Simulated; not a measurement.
# BiBrO (P4/nmm): the host for defect calculations, part 3 of 3

Aim: the runs on the perfect crystal BiBrO (P4/nmm) that a defect calculation needs first.

Plane-wave PAW DFT, PBEsol; single point of the host's primitive cell on a dense mesh (the session's first sound run).

So far: The structure; Primitive cell on a dense mesh; Self-consistent run; Defect free supercell relaxed from its symmetric sites.

## Step 5: Defect free supercell relaxed from displaced atoms

This step: plane-wave PAW DFT, PBEsol; relaxation of the defect-free supercell from random displacements, a test of the host's stability.

pristine.rattled/input.yaml

```yaml
crystal:
  lattice:
    - [11.7152256344, 0.0, 0.0]
    - [0.0, 15.6203008459, 0.0]
    - [0.0, 0.0, 16.6779954654]
  atoms:
    - { symbol: Bi, position: [0.0, 0.125, 0.4248012895] }
    - { symbol: Bi, position: [0.1666666667, 0.0, 0.0751987105] }
    - { symbol: Br, position: [0.1666666667, 0.0, 0.332060629] }
    - { symbol: Br, position: [0.0, 0.125, 0.167939371] }
    - { symbol: O, position: [0.0, 0.0, 0.0] }
    - { symbol: O, position: [0.1666666667, 0.125, 0.0] }
    - { symbol: Bi, position: [0.0, 0.125, 0.9248012895] }
    - { symbol: Bi, position: [0.1666666667, 0.0, 0.5751987105] }
    - { symbol: Br, position: [0.1666666667, 0.0, 0.832060629] }
    - { symbol: Br, position: [0.0, 0.125, 0.667939371] }
    - { symbol: O, position: [0.0, 0.0, 0.5] }
    - { symbol: O, position: [0.1666666667, 0.125, 0.5] }
    - { symbol: Bi, position: [0.0, 0.375, 0.4248012895] }
    - { symbol: Bi, position: [0.1666666667, 0.25, 0.0751987105] }
    - { symbol: Br, position: [0.1666666667, 0.25, 0.332060629] }
    - { symbol: Br, position: [0.0, 0.375, 0.167939371] }
    - { symbol: O, position: [0.0, 0.25, 0.0] }
    - { symbol: O, position: [0.1666666667, 0.375, 0.0] }
    - { symbol: Bi, position: [0.0, 0.375, 0.9248012895] }
    - { symbol: Bi, position: [0.1666666667, 0.25, 0.5751987105] }
    - { symbol: Br, position: [0.1666666667, 0.25, 0.832060629] }
    - { symbol: Br, position: [0.0, 0.375, 0.667939371] }
    - { symbol: O, position: [0.0, 0.25, 0.5] }
    - { symbol: O, position: [0.1666666667, 0.375, 0.5] }
    - { symbol: Bi, position: [0.0, 0.625, 0.4248012895] }
    - { symbol: Bi, position: [0.1666666667, 0.5, 0.0751987105] }
    - { symbol: Br, position: [0.1666666667, 0.5, 0.332060629] }
    - { symbol: Br, position: [0.0, 0.625, 0.167939371] }
    - { symbol: O, position: [0.0, 0.5, 0.0] }
    - { symbol: O, position: [0.1666666667, 0.625, 0.0] }
[... 108 atom lines left out ...]
    - { symbol: Bi, position: [0.6666666667, 0.875, 0.9248012895] }
    - { symbol: Bi, position: [0.8333333333, 0.75, 0.5751987105] }
    - { symbol: Br, position: [0.8333333333, 0.75, 0.832060629] }
    - { symbol: Br, position: [0.6666666667, 0.875, 0.667939371] }
    - { symbol: O, position: [0.6666666667, 0.75, 0.5] }
    - { symbol: O, position: [0.8333333333, 0.875, 0.5] }
basis:
  ecutwfc: 420
  xc_grid: 2
hamiltonian:
  xc: pbesol
kpoints:
  mp_grid: { grid: [1, 1, 1] }
scf:
  occupations: { method: fermi_dirac, width: 0.01 }
  max_iter: 80
output:
  forces: true
relax:
  f_tol: 0.01
  max_steps: 120
  random_displacement: { amplitude: 0.08, seed: 57 }
checkpoint:
  write: "../pristine.rattled.run"
  compress: false
  write_wavefunctions: false
  write_every: 100000
```

Run with:

```console
dft run input.yaml --threads 4 --pin off --max-ram 15073MiB --backend cpu --events-out ev --progress --plain --runs-dir out
```

Numbers of over 12 decimals in the logs are rounded to 6 here.

Output:

```text
[...]
Crystal: 144 atoms, lattice volume = 3051.996 Å³
Basis set: ecut = 420 eV, 59593 PW (Γ), exchange–correlation on 160×216×240 points (8 copies of the dense FFT grid, shifted against one another)
Bands: 816, of which v1, the nominal top of the filled ones, is band 672 counted from 1 (671 counted from 0)
Symmetry: 1 space group operations
k-points: 1
[...]
SCF iter   1: F=—  HF=-745930.869817 eV  |F-HF|=—  |Δ(HF+E_count)|=         —  Δρ=9.86e-3  dr2=2.69e0  ethr=1.77e-3  ⟨swp⟩=8.0  Hψ=3651  notcnv=0
[...]
SCF iter   9: F=-745930.313099 eV  HF=-745930.313099 eV  |F-HF|=9.91e-8  |Δ(HF+E_count)|=   1.41e-6  Δρ=5.20e-6  dr2=9.19e-7  ethr=1.86e-10  ⟨swp⟩=5.0  Hψ=2475  notcnv=0
SCF 1 converged in 9 iterations: F = -745930.313099 eV  dr2 = 9.19e-7
[...]
relax step   1: F+E_penalty+E_count = -745930.31309936 eV  Δ(F+E_penalty+E_count) = +0.000e0 eV  max|allowed force component| = 1.314e0 eV/Å  Δτ_max = 0.0000 Å  (9 SCF iters, dr2 threshold 2.50e-6 eV, accepted)
[...]
relax step   2: F+E_penalty+E_count = -745931.81352010 eV  Δ(F+E_penalty+E_count) = -1.500e0 eV  max|allowed force component| = 1.200e0 eV/Å  Δτ_max = 0.1990 Å  (7 SCF iters, dr2 threshold 1.00e-4 eV, accepted)
relax step   3: F+E_penalty+E_count = -745933.34748447 eV  Δ(F+E_penalty+E_count) = -1.534e0 eV  max|allowed force component| = 3.586e-2 eV/Å  Δτ_max = 0.1297 Å  (6 SCF iters, dr2 threshold 9.00e-5 eV, accepted)
relax step   4: F+E_penalty+E_count = -745933.34753873 eV  Δ(F+E_penalty+E_count) = -5.426e-5 eV  max|allowed force component| = 3.582e-2 eV/Å  Δτ_max = 0.0000 Å  (5 SCF iters, accepted)
relax step   5: F+E_penalty+E_count = -745933.05325240 eV  Δ(F+E_penalty+E_count) = +2.943e-1 eV  max|allowed force component| = 4.562e-1 eV/Å  Δτ_max = 0.0772 Å  (9 SCF iters, rejected (line search))
relax step   6: F+E_penalty+E_count = -745933.35362219 eV  Δ(F+E_penalty+E_count) = -6.083e-3 eV  max|allowed force component| = 1.966e-2 eV/Å  Δτ_max = 0.0127 Å  (9 SCF iters, accepted)
relax step   7: F+E_penalty+E_count = -745933.35429749 eV  Δ(F+E_penalty+E_count) = -6.753e-4 eV  max|allowed force component| = 1.001e-2 eV/Å  Δτ_max = 0.0052 Å  (6 SCF iters, dr2 threshold 1.16e-7 eV, accepted)
SCF iter   1: F=—  HF=-745933.353125 eV  |F-HF|=—  |Δ(HF+E_count)|=         —  Δρ=1.10e-4  dr2=1.91e-4  ethr=1.64e-7  ⟨swp⟩=3.0  Hψ=2049  notcnv=0  defer=136
[...]
SCF iter   5: F=-745933.354352 eV  HF=-745933.354352 eV  |F-HF|=1.44e-8  |Δ(HF+E_count)|=   1.96e-7  Δρ=1.47e-6  dr2=7.63e-8  ethr=7.44e-12  ⟨swp⟩=4.0  Hψ=3058  notcnv=0
SCF 8 converged in 5 iterations: F = -745933.354352 eV  dr2 = 7.63e-8
relax step   8: F+E_penalty+E_count = -745933.35435169 eV  Δ(F+E_penalty+E_count) = -5.420e-5 eV  max|allowed force component| = 8.057e-3 eV/Å  Δτ_max = 0.0026 Å  (5 SCF iters, accepted)
SCF converged after 5 iterations
Free energy (F): -745933.354352 eV
[...]
Internal energy: -745933.354352 eV  (E = F + TS)
E sigma→0 (E₀):  -745933.354352 eV
Fermi energy:    8.130069 eV
[...]
--- Forces (eV/Å), atoms counted from 1 ---
  atom   1  Bi     0.00017060    -0.00071844     0.00035720
  atom   2  Bi     0.00032200    -0.00095070    -0.00030146
  atom   3  Br     0.00005003     0.00087915    -0.00008927
  atom   4  Br    -0.00011385     0.00041985    -0.00010098
  atom   5  O     -0.00037348     0.00035727     0.00449334
  atom   6  O     -0.00034433    -0.00009053    -0.00298543
  atom   7  Bi     0.00007842    -0.00059715     0.00004586
  atom   8  Bi     0.00005079    -0.00151963     0.00003542
  atom   9  Br    -0.00001927     0.00097856    -0.00004716
  atom  10  Br    -0.00021380     0.00042263     0.00001151
  atom  11  O      0.00004038     0.00025234     0.00754107
  atom  12  O      0.00013747     0.00027900    -0.00805742
  atom  13  Bi    -0.00004249     0.00102103    -0.00014781
  atom  14  Bi     0.00008560     0.00039071    -0.00012307
  atom  15  Br    -0.00002422    -0.00013989     0.00040042
  atom  16  Br    -0.00006190    -0.00060782    -0.00006103
  atom  17  O     -0.00014662    -0.00009025     0.00372391
  atom  18  O     -0.00006817    -0.00041631    -0.00359735
  atom  19  Bi    -0.00003679     0.00133893     0.00007586
  atom  20  Bi    -0.00014487     0.00039392     0.00044607
  atom  21  Br    -0.00004431    -0.00027083     0.00019740
  atom  22  Br    -0.00006483    -0.00064677    -0.00038331
  atom  23  O      0.00014820    -0.00009918     0.00682308
  atom  24  O      0.00018888    -0.00047782    -0.00747743
  atom  25  Bi     0.00011710     0.00096668    -0.00003612
  atom  26  Bi     0.00018383     0.00159475    -0.00027458
  atom  27  Br    -0.00001334    -0.00083358    -0.00009699
  atom  28  Br    -0.00000620    -0.00085192     0.00012192
  atom  29  O      0.00004439    -0.00057087     0.00347086
  atom  30  O     -0.00016191    -0.00030153    -0.00300305
  atom  31  Bi     0.00008884     0.00134922     0.00025896
  atom  32  Bi     0.00003496     0.00133868    -0.00006757
  atom  33  Br    -0.00017708    -0.00092208    -0.00014525
  atom  34  Br    -0.00005535    -0.00075572     0.00023465
  atom  35  O     -0.00009347    -0.00062830     0.00786798
  atom  36  O      0.00016692    -0.00004603    -0.00691671
  atom  37  Bi     0.00029497    -0.00104906    -0.00021449
  atom  38  Bi     0.00012343     0.00013459     0.00007742
  atom  39  Br    -0.00005836    -0.00005354    -0.00013727
  atom  40  Br    -0.00013271     0.00057567     0.00002187
[...]
atom 133  Bi     0.00049365    -0.00090213    -0.00000366
  atom 134  Bi     0.00018536     0.00051705     0.00002083
  atom 135  Br    -0.00004477    -0.00024587    -0.00004546
  atom 136  Br    -0.00004470     0.00046801    -0.00015893
  atom 137  O     -0.00022833    -0.00015292     0.00377327
  atom 138  O     -0.00023563     0.00008468    -0.00326578
  atom 139  Bi     0.00006474    -0.00061435    -0.00022389
  atom 140  Bi     0.00039248     0.00004421    -0.00000610
  atom 141  Br     0.00016713    -0.00005064    -0.00020356
  atom 142  Br     0.00001700     0.00056892     0.00015668
  atom 143  O     -0.00026855    -0.00016663     0.00735634
  atom 144  O     -0.00029040     0.00036572    -0.00663993
  max |Σ_I F_I| component: 1.25e-5 eV/Å
--- Relaxed structure (8 steps of the walk, 7 accepted, 0 SCFs on fresh bases) ---
  F+E_penalty+E_count = -745933.35435169 eV   max|allowed force component| = 8.057e-3 eV/Å
  atoms:
[...]
- { symbol: O, position: [-0.000141, 0.249798, -0.000133] }
    - { symbol: O, position: [0.166527, 0.374795, 0.000334] }
    - { symbol: Bi, position: [-0.000140, 0.374789, 0.924819] }
    - { symbol: Bi, position: [0.166460, 0.249830, 0.575403] }
    - { symbol: Br, position: [0.166522, 0.249814, 0.832278] }
    - { symbol: Br, position: [-0.000194, 0.374847, 0.667941] }
    - { symbol: O, position: [-0.000204, 0.249834, 0.499866] }
    - { symbol: O, position: [0.166462, 0.374830, 0.500376] }
    - { symbol: Bi, position: [-0.000210, 0.624828, 0.424830] }
    - { symbol: Bi, position: [0.166526, 0.499780, 0.075398] }
    - { symbol: Br, position: [0.166475, 0.499837, 0.332300] }
    - { symbol: Br, position: [-0.000143, 0.624812, 0.167932] }
    - { symbol: O, position: [-0.000143, 0.499790, -0.000114] }
    - { symbol: O, position: [0.166527, 0.624793, 0.000355] }
    - { symbol: Bi, position: [-0.000144, 0.624788, 0.924847] }
    - { symbol: Bi, position: [0.166456, 0.499830, 0.575398] }
    - { symbol: Br, position: [0.166524, 0.499831, 0.832304] }
    - { symbol: Br, position: [-0.000191, 0.624852, 0.667917] }
    - { symbol: O, position: [-0.000202, 0.499830, 0.499850] }
    - { symbol: O, position: [0.166462, 0.624828, 0.500367] }
    - { symbol: Bi, position: [-0.000214, 0.874840, 0.424822] }
    - { symbol: Bi, position: [0.166524, 0.749793, 0.075409] }
    - { symbol: Br, position: [0.166479, 0.749833, 0.332299] }
    - { symbol: Br, position: [-0.000136, 0.874808, 0.167928] }
    - { symbol: O, position: [-0.000141, 0.749798, -9.271356220106518e-5] }
    - { symbol: O, position: [0.166528, 0.874802, 0.000352] }
    - { symbol: Bi, position: [-0.000147, 0.874791, 0.924840] }
    - { symbol: Bi, position: [0.166455, 0.749841, 0.575385] }
    - { symbol: Br, position: [0.166528, 0.749800, 0.832318] }
    - { symbol: Br, position: [-0.000190, 0.874817, 0.667919] }
    - { symbol: O, position: [-0.000202, 0.749834, 0.499849] }
    - { symbol: O, position: [0.166465, 0.874841, 0.500351] }
    - { symbol: Bi, position: [0.333125, 0.124842, 0.424826] }
    - { symbol: Bi, position: [0.499856, -0.000197, 0.075392] }
    - { symbol: Br, position: [0.499806, -0.000171, 0.332294] }
    - { symbol: Br, position: [0.333184, 0.124803, 0.167921] }
    - { symbol: O, position: [0.333195, -0.000193, -0.000119] }
    - { symbol: O, position: [0.499860, 0.124802, 0.000327] }
    - { symbol: Bi, position: [0.333192, 0.124791, 0.924811] }
    - { symbol: Bi, position: [0.499789, -0.000158, 0.575389] }
    - { symbol: Br, position: [0.499857, -0.000219, 0.832292] }
    - { symbol: Br, position: [0.333140, 0.124820, 0.667933] }
    - { symbol: O, position: [0.333133, -0.000156, 0.499853] }
    - { symbol: O, position: [0.499799, 0.124842, 0.500359] }
    - { symbol: Bi, position: [0.333125, 0.374831, 0.424834] }
    - { symbol: Bi, position: [0.499855, 0.249790, 0.075384] }
    - { symbol: Br, position: [0.499811, 0.249836, 0.332297] }
    - { symbol: Br, position: [0.333192, 0.374800, 0.167928] }
    - { symbol: O, position: [0.333196, 0.249799, -0.000144] }
    - { symbol: O, position: [0.499859, 0.374795, 0.000339] }
    - { symbol: Bi, position: [0.333192, 0.374789, 0.924818] }
    - { symbol: Bi, position: [0.499791, 0.249834, 0.575403] }
    - { symbol: Br, position: [0.499859, 0.249808, 0.832279] }
    - { symbol: Br, position: [0.333141, 0.374848, 0.667937] }
    - { symbol: O, position: [0.333130, 0.249835, 0.499867] }
    - { symbol: O, position: [0.499798, 0.374828, 0.500377] }
    - { symbol: Bi, position: [0.333122, 0.624829, 0.424828] }
    - { symbol: Bi, position: [0.499856, 0.499777, 0.075400] }
    - { symbol: Br, position: [0.499802, 0.499840, 0.332299] }
    - { symbol: Br, position: [0.333187, 0.624810, 0.167931] }
    - { symbol: O, position: [0.333195, 0.499789, -0.000115] }
    - { symbol: O, position: [0.499860, 0.624797, 0.000369] }
    - { symbol: Bi, position: [0.333193, 0.624791, 0.924845] }
    - { symbol: Bi, position: [0.499789, 0.499830, 0.575400] }
    - { symbol: Br, position: [0.499859, 0.499830, 0.832301] }
    - { symbol: Br, position: [0.333143, 0.624848, 0.667919] }
    - { symbol: O, position: [0.333129, 0.499827, 0.499860] }
    - { symbol: O, position: [0.499799, 0.624829, 0.500357] }
    - { symbol: Bi, position: [0.333127, 0.874838, 0.424821] }
    - { symbol: Bi, position: [0.499857, 0.749793, 0.075411] }
    - { symbol: Br, position: [0.499801, 0.749835, 0.332299] }
    - { symbol: Br, position: [0.333186, 0.874808, 0.167925] }
    - { symbol: O, position: [0.333196, 0.749800, -0.000102] }
    - { symbol: O, position: [0.499863, 0.874802, 0.000356] }
    - { symbol: Bi, position: [0.333188, 0.874792, 0.924840] }
    - { symbol: Bi, position: [0.499789, 0.749836, 0.575387] }
    - { symbol: Br, position: [0.499857, 0.749797, 0.832319] }
    - { symbol: Br, position: [0.333139, 0.874821, 0.667914] }
    - { symbol: O, position: [0.333133, 0.749837, 0.499848] }
    - { symbol: O, position: [0.499799, 0.874842, 0.500368] }
    - { symbol: Bi, position: [0.666460, 0.124846, 0.424825] }
    - { symbol: Bi, position: [0.833190, -0.000197, 0.075392] }
    - { symbol: Br, position: [0.833144, -0.000174, 0.332293] }
    - { symbol: Br, position: [0.666522, 0.124801, 0.167922] }
    - { symbol: O, position: [0.666528, -0.000193, -0.000122] }
    - { symbol: O, position: [0.833193, 0.124802, 0.000333] }
    - { symbol: Bi, position: [0.666524, 0.124794, 0.924817] }
    - { symbol: Bi, position: [0.833123, -0.000157, 0.575389] }
    - { symbol: Br, position: [0.833192, -0.000221, 0.832296] }
    - { symbol: Br, position: [0.666480, 0.124821, 0.667937] }
    - { symbol: O, position: [0.666468, -0.000161, 0.499855] }
    - { symbol: O, position: [0.833133, 0.124839, 0.500373] }
    - { symbol: Bi, position: [0.666459, 0.374829, 0.424834] }
    - { symbol: Bi, position: [0.833193, 0.249791, 0.075384] }
    - { symbol: Br, position: [0.833136, 0.249838, 0.332293] }
    - { symbol: Br, position: [0.666522, 0.374800, 0.167931] }
    - { symbol: O, position: [0.666524, 0.249797, -0.000135] }
    - { symbol: O, position: [0.833191, 0.374794, 0.000334] }
    - { symbol: Bi, position: [0.666525, 0.374788, 0.924823] }
    - { symbol: Bi, position: [0.833125, 0.249833, 0.575403] }
    - { symbol: Br, position: [0.833186, 0.249814, 0.832278] }
    - { symbol: Br, position: [0.666474, 0.374849, 0.667937] }
    - { symbol: O, position: [0.666467, 0.249835, 0.499861] }
    - { symbol: O, position: [0.833130, 0.374830, 0.500373] }
    - { symbol: Bi, position: [0.666458, 0.624825, 0.424830] }
    - { symbol: Bi, position: [0.833193, 0.499777, 0.075403] }
    - { symbol: Br, position: [0.833142, 0.499838, 0.332298] }
    - { symbol: Br, position: [0.666527, 0.624809, 0.167935] }
    - { symbol: O, position: [0.666525, 0.499790, -0.000109] }
    - { symbol: O, position: [0.833192, 0.624794, 0.000367] }
    - { symbol: Bi, position: [0.666525, 0.624787, 0.924849] }
    - { symbol: Bi, position: [0.833125, 0.499828, 0.575399] }
    - { symbol: Br, position: [0.833189, 0.499831, 0.832304] }
    - { symbol: Br, position: [0.666475, 0.624847, 0.667917] }
    - { symbol: O, position: [0.666465, 0.499829, 0.499867] }
    - { symbol: O, position: [0.833132, 0.624829, 0.500371] }
    - { symbol: Bi, position: [0.666454, 0.874840, 0.424824] }
    - { symbol: Bi, position: [0.833188, 0.749789, 0.075412] }
    - { symbol: Br, position: [0.833139, 0.749838, 0.332297] }
    - { symbol: Br, position: [0.666525, 0.874811, 0.167934] }
    - { symbol: O, position: [0.666528, 0.749800, -0.000107] }
    - { symbol: O, position: [0.833194, 0.874803, 0.000354] }
    - { symbol: Bi, position: [0.666524, 0.874791, 0.924842] }
    - { symbol: Bi, position: [0.833121, 0.749837, 0.575387] }
    - { symbol: Br, position: [0.833183, 0.749800, 0.832318] }
    - { symbol: Br, position: [0.666469, 0.874820, 0.667915] }
    - { symbol: O, position: [0.666466, 0.749836, 0.499841] }
    - { symbol: O, position: [0.833133, 0.874839, 0.500360] }
```

It took 9.3 min on 4 threads of Arm Neoverse V1, shared host; peak memory 5.5 GiB.

The steps of the relaxation:

```csv
step,energy less that of the first step (eV),largest force component (eV/Å)
1,0.0000,1.3145
2,-1.5004,1.2001
3,-3.0344,0.0359
4,-3.0344,0.0358
5,-2.7402,0.4562
6,-3.0405,0.0197
7,-3.0412,0.0100
8,-3.0413,0.0081
```

Relaxation step 5 was tried and not accepted.

The relaxation ends 21 meV an atom lower than the displaced start, with a largest force component of 0.0081 eV/Å.

## Step 6: Summary of results

```
supercell relaxed in its symmetry less the displaced and relaxed one : 0.000 eV
energy an atom at the zone centre alone less that on the dense mesh  : 0.005 eV
```

**Reading.** Step 5: The energy fell by 3.041 eV from the randomly displaced start; the atoms end within 0.005 Å of the sites as typed, once the mean shift is taken out. The displaced cell ends within 0.01 eV of the symmetric one relaxed in its symmetry, so no lower structure shows in this supercell. All at zero temperature.

[Logs are printed without paths, hosts, clocks, repeated set-up lines and the standing remarks that a program may print on its own settings, such as how far it seeks lower states.]

[Hosts, paths, dates, database ids (printed as entryN), source tags and the programs' standing remarks are cut or masked in the printed files.]

[Runs of the host that timed out are not shown.]

[For some hosts the program warned that the k-mesh of the response run may be too coarse for force constants and the static dielectric constant; such warnings are not always shown.]

[The program warned that the k-mesh of a response run behind this text may be too coarse: force constants, and the static dielectric constant and all else formed from them, are not shown converged.]
